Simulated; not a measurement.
The system is KCrO2, space group R-3m.

The structure is trigonal, space group R-3m (No. 166). Conventional cell: a = 3.044 Å, b = 3.044 Å, c = 17.892 Å, α = 90.00°, β = 90.00°, γ = 120.00°. Nearest to K lie 6 O at 2.63 Å. Nearest to Cr lie 6 O at 2.04 Å. Nearest to O lie 3 Cr at 2.04 Å and 3 K at 2.63 Å. Farther neighbours and most contacts between anions are not listed.

```yaml
crystal:
  lattice:
    - [1.52212, 0.87880, 5.96407]
    - [-1.52212, 0.87880, 5.96407]
    - [0.00000, -3.51520, 11.92813]
  atoms:
    - { symbol: K, position: [0.00000, 0.00000, 0.00000] }
    - { symbol: K, position: [0.00000, 0.00000, 0.50000] }
    - { symbol: Cr, position: [0.50000, 0.50000, 0.25000] }
    - { symbol: Cr, position: [0.50000, 0.50000, 0.75000] }
    - { symbol: O, position: [0.22410, 0.22410, 0.11205] }
    - { symbol: O, position: [0.22410, 0.22410, 0.61205] }
    - { symbol: O, position: [0.77590, 0.77590, 0.38795] }
    - { symbol: O, position: [0.77590, 0.77590, 0.88795] }
```

Computed with an electronic-structure code: PBEsol with U = 3.5 eV on Cr d; plane-wave spin-polarised DFT, collinear, PAW, self-consistent single point; PAW set soft_1. Run with cutoff 420 eV, 10×10×5 k-mesh, Fermi-Dirac occupations, smearing width 0.05 eV, search for lower states off, initial order antiferro q=(0,0,1/2) +-, supercell matrix ([1, 0, 0], [0, 1, 0], [0, 0, 2]), start orbitals matrices of the lowest run so far, PAW set soft 1, starting moments 0 0 3 -3 0 0 0 0 μB. Functional: PBEsol with U = 3.5 eV on Cr d. The cell is a database entry; whether it is the phase that this substance takes at low temperature was not checked, so the results belong to this structure alone. The program's own search for lower states was off in the run that this rests on.

What does the calculation give for the site moment?

Opposed moments of equal size cancel, so the cell has no net moment. Symmetry leaves 3 kinds of site among the 8 atoms, and equivalent atoms carry values of equal size. Of the site moment by atom, the largest in size is 2.49 μB, on Cr3.

Site moment by atom:

```tsv
atom	site moment (μB)
K1	0.00
K2	0.00
Cr3	2.49
Cr4	-2.49
O5	-0.01
O6	0.01
O7	-0.01
O8	0.01
```

Run time: 17 s on 4 threads of Arm Neoverse V1, shared host (SCF, PBEsol+U, spin-polarised, KCrO2, 8 atoms, k-mesh 10×10×5, cutoff 420 eV).

[Logs and program files are shortened in this print: banners, set-up blocks, solver, clock and traceback lines can be left out without a mark of their own.]

[Logs are printed without paths, hosts, clocks, repeated set-up lines and the standing remarks that a program may print on its own settings, such as how far it seeks lower states.]

[Hosts, paths, dates, database ids (printed as entryN), source tags and the programs' standing remarks are cut or masked in the printed files.]

[Where a cell is said to come from a database of computed structures, the database is the Materials Project.]
